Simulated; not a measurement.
WS2 sheet (P-6m2):

```
CELL_PARAMETERS angstrom
3.18836 0.00000 0.00000
1.59418 2.76120 0.00000
0.00000 0.00000 18.14000
ATOMIC_POSITIONS crystal
W 0.66667 0.66667 0.50000
S 0.00000 0.00000 0.41346
S 0.00000 0.00000 0.58654
```

**Question.** How large are the leading components of χ(2) far below the gap, by density functional theory with PBE, without spin-orbit coupling?

**Answer.** By program:

| component | unnamed code, PBE, with local fields (nm·pm/V) |
| --- | --- |
| xxy | 20.1 |
| yyy | 20.1 |

Sizes are given without sign. The space group P-6m2 has no centre of inversion. A semilocal gap that is too small makes χ(2) too large.

Cells made by substitution are models, which may or may not match a known phase.

Run times and hardware (PBE, WS2, 3 atoms, k-mesh 10×10×1, cutoff 420 eV), all on 4 threads of AMD EPYC 9R45 (Zen 5), shared host:

| run | wall time |
| --- | --- |
| cell relaxation | 3.1 s |
| SCF and bands | 1 s |
| dielectric response | 2 min |

[Logs are printed without paths, hosts, clocks, repeated set-up lines and the standing remarks that a program may print on its own settings, such as how far it seeks lower states.]
